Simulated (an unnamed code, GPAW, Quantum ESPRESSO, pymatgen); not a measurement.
**How much do settings move the PBEsol cell of BaGe2?**

A determination of BaGe2 (Zeitschrift fuer Naturforschung, Teil B. Anorganische Chemie, Organische Chemie (33,1978-41,1986) 35 397 1980; from the Crystallography Open Database) has the symmetry I4_1/amd by its coordinates and, in the standard setting, a = 4.7690 Å, c = 14.7370 Å; the temperature isn't stated. Of 1 other database entry left by a screen for date, conditions and known doubts (one for each paper, copies merged, outliers from papers on other subjects dropped), 1 agrees within 0.3 % on the edges; its volume differs by -0.6 %. The calculations give a static lattice, without the thermal and zero-point expansion that the measured cell holds, so a cell somewhat smaller than measured can be the better one. Before PBEsol is judged against this, how far do numerical settings move its result?

Calculated with the unnamed code; plane-wave DFT, scalar-relativistic, without spin-orbit coupling; levels PBEsol, program as each step says.

## (1) Set-up

Symmetry: I4_1/amd, No. 141, tetragonal system. The conventional cell has a = 4.769 Å, b = 4.769 Å, c = 14.737 Å, α = 90.00°, β = 90.00°, γ = 90.00°. Nearest to Ba lie 12 Ge at 3.42 to 3.59 Å. Nearest to Ge lie 3 Ge at 2.45 to 2.68 Å and 6 Ba at 3.42 to 3.59 Å. Farther neighbours are not listed.

## (2) PBEsol, the base run

PBEsol is the base level; it sets the cell against which the other runs are read. The cutoff is 420 eV.

input.yaml

```yaml
crystal:
  lattice:
    - [-2.3845, 2.3845, 7.3685]
    - [2.3845, -2.3845, 7.3685]
    - [2.3845, 2.3845, -7.3685]
  atoms:
    - { symbol: Ba, position: [0.0, 0.0, 0.0] }
    - { symbol: Ba, position: [0.75, 0.25, 0.5] }
    - { symbol: Ge, position: [0.41678, 0.41678, 0.0] }
    - { symbol: Ge, position: [0.16678, 0.66678, 0.5] }
    - { symbol: Ge, position: [0.33322, 0.83322, 0.5] }
    - { symbol: Ge, position: [0.58322, 0.58322, 0.0] }
kpoints:
  mp_grid: { grid: [10, 10, 10] }
scf:
  occupations: { method: fermi_dirac, width: 0.05 }
hamiltonian:
  xc: pbesol
  pseudopotentials: { kind: paw, paw: { folder: soft_1 }, xc_functional: pbe }
relax:
  f_tol: 0.01
  max_steps: 60
  cell: { stress_tol: 0.02 }
output:
  forces: true
  stress: true
  write_density: true
  write_potential: true
  elf: true
  volumetric_format: npy
```

The run is started by

```console
dft run input.yaml --threads 4 --pin off --max-ram 10240MiB --backend cpu --events-out ev --progress --plain --runs-dir out
```

Numbers of over 12 decimals in the logs are rounded to 6 here.

Output:

```text
basis.fft_grid_basis auto: the FFT boxes are laid along the combinations [[1, -1, 0], [0, 1, 0], [1, 0, 1]] of the cell's own vectors, 6.744, 8.103 and 4.769 Å long. The dense box has 48×60×32 points. Along the cell's own vectors, as sized, it would have 60×60×60, 2.34 times as many. Of the 16 symmetry operations that the crystal satisfies within crystal.symmetry.tolerance (time reversal apart; of a slab, those that  [...]
Engine: dft, aarch64-unknown-linux-gnu
Pseudopotentials: kind: paw
Pseudopotential: Ba, paw, valence charge 10, recommended cutoff 420 eV (normal), soft_1/Ba.paw
Pseudopotential: Ge, paw, valence charge 14, recommended cutoff 420 eV (normal), soft_1/Ge.paw
Functional definition: PBEsol
  exchange = pbesol_x
  correlation = pbesol_c
Crystal: 6 atoms, lattice volume = 167.584 Å³
Basis set: ecut = 420 eV, 3273 PW (Γ), FFT grids on a1−a2, a2, a1+a3, exchange–correlation on 96×120×64 points (8 copies of the dense FFT grid, shifted against one another)
Bands: 46, of which v1, the nominal top of the filled ones, is band 38 counted from 1 (37 counted from 0)
Symmetry: 16 space group operations
Space group: I41/amd (ITA 141), of the structure as read, at distance tolerance 5.5e-5 Å
k-points: 102 of 1000
Non-local potential: Ba, projectors of the file, l = 0: 3, l = 1: 2, l = 2: 2, l = 3: 2
Non-local potential: Ge, projectors of the file, l = 0: 2, l = 1: 2, l = 2: 3, l = 3: 1
PAW form: soft (Blöchl's): semilocal exchange-correlation on the pseudo side does not see the compensation charge
PAW frozen core: Ba, regenerated for the run's functional, and the local potential with it (the file was generated under x = pbe(κ = 0.804, μ = 0.219515), c = pbe(β = 0.066725))
PAW frozen core: Ge, regenerated for the run's functional, and the local potential with it (the file was generated under x = pbe(κ = 0.804, μ = 0.219515), c = pbe(β = 0.066725))
PAW one-centre angular grid: Ba, 194 points (default); XC on 64 Gauss nodes
PAW one-centre angular grid: Ge, 590 points (default); XC on 64 Gauss nodes
Initial density: superposition of atomic densities (chi_scale 0.1, normalization cell, long waves kept (reshape's long-wave potential 0.00 eV rms))
Initial wavefunctions: pseudopotential atomic-orbital guess
Functional: x = pbesol(κ = 0.804, μ = 0.123457), c = pbesol(β = 0.046)
SCF iter   1: F=—  HF=-28744.980533 eV  |F-HF|=—  |Δ(HF+E_count)|=         —  Δρ=3.75e-2  dr2=5.81e0  ethr=3.10e-3  ⟨swp⟩=8.8  Hψ=23016  notcnv=0  defer=14
preconditioner: auto → Kerker (q_TF=auto, 2.391 Å⁻¹)  [metal: Δε(μ)=0.015 eV  Ē_g=17.586 eV  σ=0.050 eV  W_gap=0.07  n_scr=32 (ndim 8)  ℏωp=24.3 eV  f_vac=0.000  D(μ)=2.12/eV (n_scr^D=10)]
SCF iter   2: F=—  HF=-28743.635491 eV  |F-HF|=—  |Δ(HF+E_count)|=    1.35e0  Δρ=2.10e-2  dr2=2.00e0  ethr=3.10e-3  ⟨swp⟩=3.0  Hψ=10424  notcnv=0  defer=168
SCF iter   3: F=—  HF=-28743.034881 eV  |F-HF|=—  |Δ(HF+E_count)|=   6.01e-1  Δρ=8.48e-3  dr2=2.86e-1  ethr=2.63e-3  ⟨swp⟩=4.6  Hψ=9535  notcnv=0  defer=168
SCF iter   4: F=—  HF=-28742.910714 eV  |F-HF|=—  |Δ(HF+E_count)|=   1.24e-1  Δρ=2.39e-3  dr2=1.48e-2  ethr=3.77e-4  ⟨swp⟩=3.9  Hψ=10087  notcnv=0  defer=166
SCF iter   5: F=—  HF=-28742.909871 eV  |F-HF|=—  |Δ(HF+E_count)|=   8.43e-4  Δρ=6.48e-4  dr2=1.03e-3  ethr=1.95e-5  ⟨swp⟩=2.2  Hψ=7294  notcnv=0  defer=170
SCF iter   6: F=—  HF=-28742.909832 eV  |F-HF|=—  |Δ(HF+E_count)|=   3.82e-5  Δρ=1.64e-4  dr2=7.27e-5  ethr=1.35e-6  ⟨swp⟩=2.5  Hψ=8396  notcnv=0  defer=170
SCF iter   7: F=—  HF=-28742.909748 eV  |F-HF|=—  |Δ(HF+E_count)|=   8.48e-5  Δρ=3.53e-5  dr2=3.29e-6  ethr=9.57e-8  ⟨swp⟩=2.0  Hψ=8395  notcnv=0  defer=170
SCF iter   8: F=—  HF=-28742.909748 eV  |F-HF|=—  |Δ(HF+E_count)|=   7.76e-7  Δρ=1.52e-5  dr2=6.42e-7  ethr=4.33e-9  ⟨swp⟩=2.6  Hψ=7125  notcnv=0  defer=170
SCF iter   9: F=-28742.909749 eV  HF=-28742.909749 eV  |F-HF|=2.69e-10  |Δ(HF+E_count)|=   5.42e-8  Δρ=2.87e-6  dr2=1.81e-8  ethr=1.32e-10  ⟨swp⟩=6.1  Hψ=30788  notcnv=0
SCF 1 converged in 9 iterations: F = -28742.909749 eV  dr2 = 1.81e-8
  greatest PAW one-centre occupation: 0.998 electrons in one spin orbital (limit 2), on the Ge atom at site 5 (counted from 0), in its partial waves of l = 2
relax step   1: F+E_penalty+E_count = -28742.90974851 eV  Δ(F+E_penalty+E_count) = +0.000e0 eV  max|allowed force component| = 7.605e-2 eV/Å  Δτ_max = 0.0000 Å  P = -1.224 GPa  Ω = 167.584 Å³  (9 SCF iters, dr2 threshold 1.00e-7 eV, accepted)
[...]
relax step   2: F+E_penalty+E_count = -28742.93123447 eV  Δ(F+E_penalty+E_count) = -2.149e-2 eV  max|allowed force component| = 2.521e-3 eV/Å  Δτ_max = 0.0101 Å  P = +0.014 GPa  Ω = 162.619 Å³  energy of the carried Pulay correction = +6.288e-4 eV  (6 SCF iters, dr2 threshold 6.00e-7 eV, accepted)
[...]
relax step   3: F+E_penalty+E_count = -28742.93131811 eV  Δ(F+E_penalty+E_count) = -8.363e-5 eV  max|allowed force component| = 2.667e-3 eV/Å  Δτ_max = 0.0013 Å  P = +0.003 GPa  Ω = 162.632 Å³  energy of the carried Pulay correction = +6.271e-4 eV  (5 SCF iters, dr2 threshold 2.22e-8 eV, accepted)
[...]
relax step   4: F+E_penalty+E_count = -28742.93069394 eV  Δ(F+E_penalty+E_count) = +6.242e-4 eV  max|allowed force component| = 2.712e-3 eV/Å  Δτ_max = 0.0000 Å  P = +0.002 GPa  Ω = 162.632 Å³  stress off target by 8.93e-3 GPa  SCF on the basis re-selected at this cell (its energy is not comparable with the rows above)  (6 SCF iters)
basis re-selected at this cell: Δ(F+E_penalty+E_count) = +6.242e-4 eV, ΔP = -0.000 GPa vs the last step (what re-selecting the basis moved, of the pressure what is left beyond the Pulay correction that the steps carried, after the strain that the cell walked since its last selection, with what the two solves' SCF thresholds leave and, on support functions, any second-order correction that the steps lacked; it is no measure of the basis error at this ecutwfc). The dense FFT grid was sized anew with the basis: this SCF ran on 45×54×32 points, the steps before it on 48×60×32, so part of this shift can come from that change (see relax.cell in the input reference). [rest of the remark cut]
SCF converged after 6 iterations
Free energy (F): -28742.930694 eV
Harris-Foulkes:  -28742.930694 eV  (|F-HF|=1.46e-11)
Internal energy: -28742.910881 eV  (E = F + TS)
E sigma→0 (E₀):  -28742.920787 eV
Entropy (-TS):   -0.019813 eV (-3.302 meV/atom)
Fermi energy:    9.209804 eV
--- Per-component energies (eV) ---
  E_band       = -613.360301
  E_kinetic    = 690.842963
  E_local      = -10081.063830  (includes V_loc(G=0)·N_el)
  E_nonlocal   = 1060.493526
  E_hartree    = 4737.816931
  E_xc         = -679.260207
  E_vxc        = -519.189377  (∫ρ·V_xc dr)
  E_paw        = -18103.252887  (= ΣΔE_a)
  E_vpaw       = -1240.077722  (= ΣTr[D̂ρ^β])
  E_aug_tail   = 0.000050  (compensation charges beyond the density's cutoff)
  E_ewald      = -6372.462053
  E_core_change = 3.974626  (= ΣΔE_core)
  E_smearing   = -0.019813  (= −TS)
  E_closure    = 0.000000  (closes the sum)
  Σ components = -28742.930694   (vs F -28742.930694, Δ=0.00e0)
--- Forces (eV/Å), atoms counted from 1 ---
  atom   1  Ba     0.00000000     0.00000000     0.00000000
  atom   2  Ba     0.00000000     0.00000000     0.00000000
  atom   3  Ge     0.00000000     0.00000000    -0.00271244
  atom   4  Ge     0.00000000    -0.00000000    -0.00271244
  atom   5  Ge     0.00000000     0.00000000     0.00271244
  atom   6  Ge     0.00000000    -0.00000000     0.00271244
  max |Σ_I F_I| component: 5.20e-18 eV/Å
--- Stress (GPa, compression-positive) ---
       -0.000810       0.000000       0.000000
        0.000000      -0.000810      -0.000000
        0.000000       0.000000       0.008926
  P = ⅓ Tr σ = 0.0024 GPa (0.024 kbar)
--- Band table (eV; the first three rows and the last of 102) ---
  k-point 0: bands = [... 34 lower, 7.6420, 7.9206, 7.9206, 8.4577, 10.0582, 10.1829, 11.2773, 11.6319, ... 4 higher]
  k-point 1: bands = [... 34 lower, 7.4129, 7.7651, 8.0121, 9.0956, 10.1219, 10.1749, 10.7041, 11.2340, ... 4 higher]
  k-point 2: bands = [... 34 lower, 7.5680, 8.1784, 8.4495, 9.2019, 10.1379, 10.4720, 10.6279, 10.8013, ... 4 higher]
  k-point 101: bands = [... 34 lower, 7.8811, 7.8811, 7.9259, 7.9259, 10.4128, 10.4128, 11.1604, 11.1604, ... 4 higher]
--- Relaxed structure (3 steps of the walk, 3 accepted, 1 SCFs on fresh bases) ---
  F+E_penalty+E_count = -28742.93069394 eV   max|allowed force component| = 2.712e-3 eV/Å   (the final SCF, on the basis selected at the relaxed cell)
  cell:  # Å, volume = 162.6320 Å³
    - [-2.359117, 2.359117, 7.305452]
    - [2.359117, -2.359117, 7.305452]
    - [2.359117, 2.359117, -7.305452]
  atoms:
    - { symbol: Ba, position: [0, 0, 0] }
    - { symbol: Ba, position: [0.75, 0.25, 0.5] }
    - { symbol: Ge, position: [0.416182, 0.416182, 0] }
    - { symbol: Ge, position: [0.166182, 0.666182, 0.5] }
    - { symbol: Ge, position: [0.333818, 0.833818, 0.5] }
    - { symbol: Ge, position: [0.583818, 0.583818, 0] }
```

It took 54 s on 4 threads of Arm Neoverse V1, shared host; peak memory 0.94 GiB.

The PAW files were generated with PBE; the program regenerates their frozen core and local potential for this functional.

The steps of the relaxation:

```csv
step,energy less that of the first step (eV),largest force component (eV/Å),pressure (GPa),volume (Å³)
1,0.0000,0.0760,-1.22,167.58
2,-0.0215,0.0025,0.01,162.62
3,-0.0216,0.0027,0.00,162.63
4*,-0.0209,0.0027,0.00,162.63
```

Relaxation steps marked * repeat the geometry before them on a plane-wave basis chosen anew for their cell, so energy and pressure can jump there.

The run keeps the 16 symmetry operations that it works with, so distortions that break them were not tested.

```csv
"conventional cell, symmetrised",before,after,change
a (Å),4.769,4.718,-1.1 %
b (Å),4.769,4.718,-1.1 %
c (Å),14.737,14.611,-0.9 %
volume (Å³/atom),27.93,27.11,-3.0 %
```

Final coordinates:

```xyz
6
Lattice="-2.3591 2.3591 7.3055 2.3591 -2.3591 7.3055 2.3591 2.3591 -7.3055" Properties=species:S:1:pos:R:3 pbc="T T T"
Ba    0.0000    0.0000    0.0000
Ba    0.0000    2.3591    3.6527
Ge    0.0000    0.0000    6.0808
Ge    2.3591    0.0000    2.4281
Ge    2.3591    0.0000    4.8774
Ge    0.0000    0.0000    8.5301
```

Conventional cell: a = 4.7182 Å (-1.06 %), c = 14.6109 Å (-0.86 %); volume 27.105 Å³ an atom.

PBEsol: volume error -3.0 %.

## (3) PBEsol, k-mesh 5×5×5

This run takes the base input with another k-mesh, to see whether the cell has converged in Brillouin-zone sampling.

Edit input.yaml of step 2 so:

```diff
@@ -13,3 +13,3 @@
 kpoints:
-  mp_grid: { grid: [10, 10, 10] }
+  mp_grid: { grid: [5, 5, 5] }
 scf:
@@ -26,5 +26 @@
   stress: true
-  write_density: true
-  write_potential: true
-  elf: true
-  volumetric_format: npy
```

Output:

```text
[...]
Crystal: 6 atoms, lattice volume = 167.584 Å³
Basis set: ecut = 420 eV, 3273 PW (Γ), FFT grids on a1+a3, a2+a3, a3, exchange–correlation on 64×64×120 points (8 copies of the dense FFT grid, shifted against one another)
Bands: 46, of which v1, the nominal top of the filled ones, is band 38 counted from 1 (37 counted from 0)
Symmetry: 16 space group operations
[...]
cell:  # Å, volume = 162.3179 Å³
    - [-2.350805, 2.350805, 7.342995]
    - [2.350805, -2.350805, 7.342995]
    - [2.350805, 2.350805, -7.342995]
  atoms:
    - { symbol: Ba, position: [0, 0, 0] }
    - { symbol: Ba, position: [0.75, 0.25, 0.5] }
    - { symbol: Ge, position: [0.416776, 0.416776, 0] }
    - { symbol: Ge, position: [0.166776, 0.666776, 0.5] }
    - { symbol: Ge, position: [0.333224, 0.833224, 0.5] }
    - { symbol: Ge, position: [0.583224, 0.583224, 0] }
[key lines of the parts left out:]
SCF converged after 6 iterations
Free energy (F): -28742.923751 eV
Fermi energy:    9.365255 eV
P = ⅓ Tr σ = 0.0026 GPa (0.026 kbar)
```

Elapsed: 8.6 s, on 4 threads; peak memory 0.58 GiB; 33 s of CPU time.

Conventional cell: a = 4.7016 Å (-1.41 %), c = 14.6860 Å (-0.35 %); volume 27.053 Å³ an atom.

PBEsol, k-mesh 5×5×5: volume error -3.1 %, against -3.0 % for PBEsol; the edges move by 0.51 % at most.

## (4) PBEsol, cutoff 300 eV

This run takes the base input with another plane-wave cutoff. Stress converges more slowly with the basis than energy does, so cells feel a low cutoff first.

Edit input.yaml of step 3 so:

```diff
@@ -13,3 +13,3 @@
 kpoints:
-  mp_grid: { grid: [5, 5, 5] }
+  mp_grid: { grid: [10, 10, 10] }
 scf:
@@ -26 +26,3 @@
   stress: true
+basis:
+  ecutwfc: 300
```

Output:

```text
Warning: basis.ecutwfc = 300 eV is below the records' recommended 420 eV, and the density's cutoff is lower with it unless basis.ecutrho_ratio is high enough to keep the records' density cutoff: compare with a run at a higher cutoff
[...]
Crystal: 6 atoms, lattice volume = 167.584 Å³
[...]
cell:  # Å, volume = 163.1995 Å³
    - [-2.361997, 2.361997, 7.313075]
    - [2.361997, -2.361997, 7.313075]
    - [2.361997, 2.361997, -7.313075]
  atoms:
    - { symbol: Ba, position: [0, 0, 0] }
    - { symbol: Ba, position: [0.75, 0.250000, 0.5] }
    - { symbol: Ge, position: [0.416231, 0.416231, 0] }
    - { symbol: Ge, position: [0.166231, 0.666231, 0.5] }
    - { symbol: Ge, position: [0.333769, 0.833769, 0.5] }
    - { symbol: Ge, position: [0.583769, 0.583769, 0] }
[key lines of the parts left out:]
SCF converged after 6 iterations
Free energy (F): -28742.676265 eV
Fermi energy:    9.173890 eV
P = ⅓ Tr σ = -0.0122 GPa (-0.122 kbar)
```

It took 73 s on 4 threads; peak memory 0.69 GiB; 4.8 min of CPU time.

Conventional cell: a = 4.7240 Å (-0.94 %), c = 14.6262 Å (-0.75 %); volume 27.200 Å³ an atom.

PBEsol, cutoff 300 eV: volume error -2.6 %, against -3.0 % for PBEsol; the edges move by 0.12 % at most.

## (5) PBEsol, cutoff 600 eV

This run takes the base input with another plane-wave cutoff. Stress converges more slowly with the basis than energy does, so cells feel a low cutoff first.

Edit input.yaml of step 4 so:

```diff
@@ -27,2 +27,2 @@
 basis:
-  ecutwfc: 300
+  ecutwfc: 600
```

Output:

```text
[...]
Crystal: 6 atoms, lattice volume = 167.584 Å³
Basis set: ecut = 600 eV, 5621 PW (Γ), FFT grids on a1+a3, a2+a3, a3, exchange–correlation on 80×80×144 points (8 copies of the dense FFT grid, shifted against one another)
Bands: 46, of which v1, the nominal top of the filled ones, is band 38 counted from 1 (37 counted from 0)
Symmetry: 16 space group operations
[...]
cell:  # Å, volume = 162.6180 Å³
    - [-2.359052, 2.359052, 7.305220]
    - [2.359052, -2.359052, 7.305220]
    - [2.359052, 2.359052, -7.305220]
  atoms:
    - { symbol: Ba, position: [0, 0, 0] }
    - { symbol: Ba, position: [0.75, 0.25, 0.5] }
    - { symbol: Ge, position: [0.416181, 0.416181, 0] }
    - { symbol: Ge, position: [0.166181, 0.666181, 0.5] }
    - { symbol: Ge, position: [0.333819, 0.833819, 0.5] }
    - { symbol: Ge, position: [0.583819, 0.583819, 0] }
[key lines of the parts left out:]
SCF converged after 6 iterations
Free energy (F): -28742.935208 eV
Fermi energy:    9.210396 eV
P = ⅓ Tr σ = 0.0027 GPa (0.027 kbar)
```

It took 77 s on 4 threads; peak memory 1.3 GiB; 5.1 min of CPU time.

Conventional cell: a = 4.7181 Å (-1.07 %), c = 14.6104 Å (-0.86 %); volume 27.103 Å³ an atom.

PBEsol, cutoff 600 eV: volume error -3.0 %, against -3.0 % for PBEsol; the edges move by 0.00 % at most.

## (6) PBEsol, k-mesh 13×13×13

This run takes the base input with another k-mesh, to see whether the cell has converged in Brillouin-zone sampling.

Edit input.yaml of step 5 so:

```diff
@@ -13,3 +13,3 @@
 kpoints:
-  mp_grid: { grid: [10, 10, 10] }
+  mp_grid: { grid: [13, 13, 13] }
 scf:
@@ -26,3 +26 @@
   stress: true
-basis:
-  ecutwfc: 600
```

Output:

```text
[...]
Crystal: 6 atoms, lattice volume = 167.584 Å³
Basis set: ecut = 420 eV, 3273 PW (Γ), FFT grids on a1+a3, a2+a3, a3, exchange–correlation on 64×64×120 points (8 copies of the dense FFT grid, shifted against one another)
Bands: 46, of which v1, the nominal top of the filled ones, is band 38 counted from 1 (37 counted from 0)
Symmetry: 16 space group operations
[...]
cell:  # Å, volume = 162.6028 Å³
    - [-2.359189, 2.359189, 7.303692]
    - [2.359189, -2.359189, 7.303692]
    - [2.359189, 2.359189, -7.303692]
  atoms:
    - { symbol: Ba, position: [0, 0, 0] }
    - { symbol: Ba, position: [0.75, 0.25, 0.5] }
    - { symbol: Ge, position: [0.416165, 0.416165, 0] }
    - { symbol: Ge, position: [0.166165, 0.666165, 0.5] }
    - { symbol: Ge, position: [0.333835, 0.833835, 0.5] }
    - { symbol: Ge, position: [0.583835, 0.583835, 0] }
[key lines of the parts left out:]
SCF converged after 6 iterations
Free energy (F): -28742.931687 eV
Fermi energy:    9.211955 eV
P = ⅓ Tr σ = 0.0014 GPa (0.014 kbar)
```

It took 95 s on 4 threads; peak memory 1.3 GiB.

Conventional cell: a = 4.7184 Å (-1.06 %), c = 14.6074 Å (-0.88 %); volume 27.100 Å³ an atom.

PBEsol, k-mesh 13×13×13: volume error -3.0 %, against -3.0 % for PBEsol; the edges move by 0.02 % at most.

(Continued in part 2 of 2.)

[Logs are printed without paths, hosts, clocks, repeated set-up lines and the standing remarks that a program may print on its own settings, such as how far it seeks lower states.]

[Hosts, paths, dates, database ids (printed as entryN), source tags and the programs' standing remarks are cut or masked in the printed files.]

[Quantum ESPRESSO's closing line is left out.]

[This study's Quantum ESPRESSO runs used version 7.5.]
